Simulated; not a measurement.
# CuPd (Skaergaardite, Pm-3m): heat capacity C_V against temperature, fitted and tested on a withheld row

The database entry behind the starting cell differs from later determinations by our own check (about 0.35 % long), so it need not match the best structure at ambient conditions.

System: CuPd (Skaergaardite, Pm-3m), 1 Cu and 1 Pd in the cell. Cell as run: a = 2.961, b = 2.961, c = 2.961 Å, angles 90.0, 90.0, 90.0°, 2 atoms. From the study “CuPd (Skaergaardite, Pm-3m): phonons and vibrational spectra”.

Method: DFT PBEsol, scalar-relativistic, plane waves, PAW. Settings shared by all rows: cutoff 420 eV, 16×16×16 k-mesh, 4×4×4 q-mesh, Methfessel-Paxton occupations, smearing width 0.2 eV. The phonon runs are without spin polarisation, although the cell has an odd electron count. These are harmonic frequencies at zero temperature: anharmonic shifts, linewidths and thermal expansion are left out.

Harmonic thermodynamic functions per atom, from the density of states. Interpolated from a 4×4×4 q mesh.

Results; the value marked ? is withheld:

| temperature (K) | heat capacity C_V (J/mol-atom/K) |
| --- | --- |
| 0 | 0.00 |
| 50 | 7.18 |
| 100 | 16.20 |
| 200 | 22.12 |
| 300 | ? |
| 400 | 24.18 |
| 500 | 24.45 |
| 600 | 24.60 |
| 700 | 24.69 |
| 800 | 24.75 |
| 900 | 24.79 |
| 1000 | 24.82 |

Q: Fit the rows given and predict the heat capacity C_V at temperature = 300 K.

**Law.** At high temperature the harmonic heat capacity approaches 3R as C_V = 3R (1 − Θ²/20T² + b/T⁴), a parabola in 1/T², with Θ the second-moment Debye temperature. Only rows above 0.85 × 3R are used. In symbols, C_V = c0 + c1 w + c2 w², w = 10⁴/T², with heat capacity C_V in J/mol-atom/K.

**Fit.** Least squares on 8 rows gives c0 = 24.9445, c1 = -12.5513 and c2 = 5.0127.

| temperature (K) | w | computed | fit | computed − fit |
| --- | --- | --- | --- | --- |
| 200 | 0.25 | 22.12 | 22.120 | 0.000 |
| 400 | 0.0625 | 24.18 | 24.180 | 0.000 |
| 500 | 0.04 | 24.45 | 24.450 | 0.000 |
| 600 | 0.027778 | 24.60 | 24.600 | 0.000 |
| 700 | 0.020408 | 24.69 | 24.690 | 0.000 |
| 800 | 0.015625 | 24.75 | 24.750 | 0.000 |
| 900 | 0.012346 | 24.79 | 24.790 | 0.000 |
| 1000 | 0.01 | 24.82 | 24.819 | 0.001 |

The intercept, 24.94, stands against 3R = 24.94 J/(mol K). From the linear term, Θ = √(−20 × 10⁴ c1 / c0) = 317 K.

**Prediction.** At temperature = 300 K, w = 0.11111, so the law predicts 23.612 J/mol-atom/K. The computed value is 23.62 J/mol-atom/K, 0.008 above the prediction (under 0.1 % of it). The row lies between fitted rows, so this is an interpolation.

The run (DFPT phonons, PBEsol, CuPd, 2 atoms, k-mesh 16×16×16, cutoff 420 eV, q-mesh 4×4×4) took 9.8 min on 4 threads of Arm Neoverse V1, shared host.

[Hosts, paths, dates, database ids (printed as entryN), source tags and the programs' standing remarks are cut or masked in the printed files.]
